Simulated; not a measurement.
```yaml
crystal:
  lattice:
    - [0.0, 2.47525, 2.47525]
    - [2.47525, 0.0, 2.47525]
    - [2.47525, 2.47525, 0.0]
  atoms:
    - { symbol: Pb, position: [0.0, 0.0, 0.0] }
basis:
  ecutwfc: 420
  xc_grid: 2
hamiltonian:
  xc: pbesol
  pseudopotentials: { kind: paw, paw: { folder: soft_1 }, xc_functional: pbe }
kpoints:
  mp_grid: { grid: [13, 13, 13] }
scf:
  occupations: { method: fermi_dirac, width: 0.05 }
  max_iter: 150
output:
  forces: true
  stress: true
relax:
  f_tol: 0.01
  max_steps: 60
  cell: {}
checkpoint:
  write: "../pbesol.run"
  compress: false
  write_wavefunctions: false
  write_every: 100000
# title: The energy per atom of Pb (fcc)
# method: plane-wave PAW DFT, PBEsol; relaxation of a reference phase for chemical potentials; PAW set soft_1
# program: unnamed code
# settings: cutoff 420 eV, 13×13×13 k-mesh, smearing width 0.05 eV, PAW set soft 1
# cost: 1 run, 3.4 s in all on 2 threads of Arm Neoverse V2, shared host (the runs of this entry)
# volume per atom, start and end: 30.33 and 30.01 Å³
# cell vectors at the end, lengths: 3.488, 3.488, 3.488 Å
```

[Logs are printed without paths, hosts, clocks, repeated set-up lines and the standing remarks that a program may print on its own settings, such as how far it seeks lower states.]

[Hosts, paths, dates, database ids (printed as entryN), source tags and the programs' standing remarks are cut or masked in the printed files.]
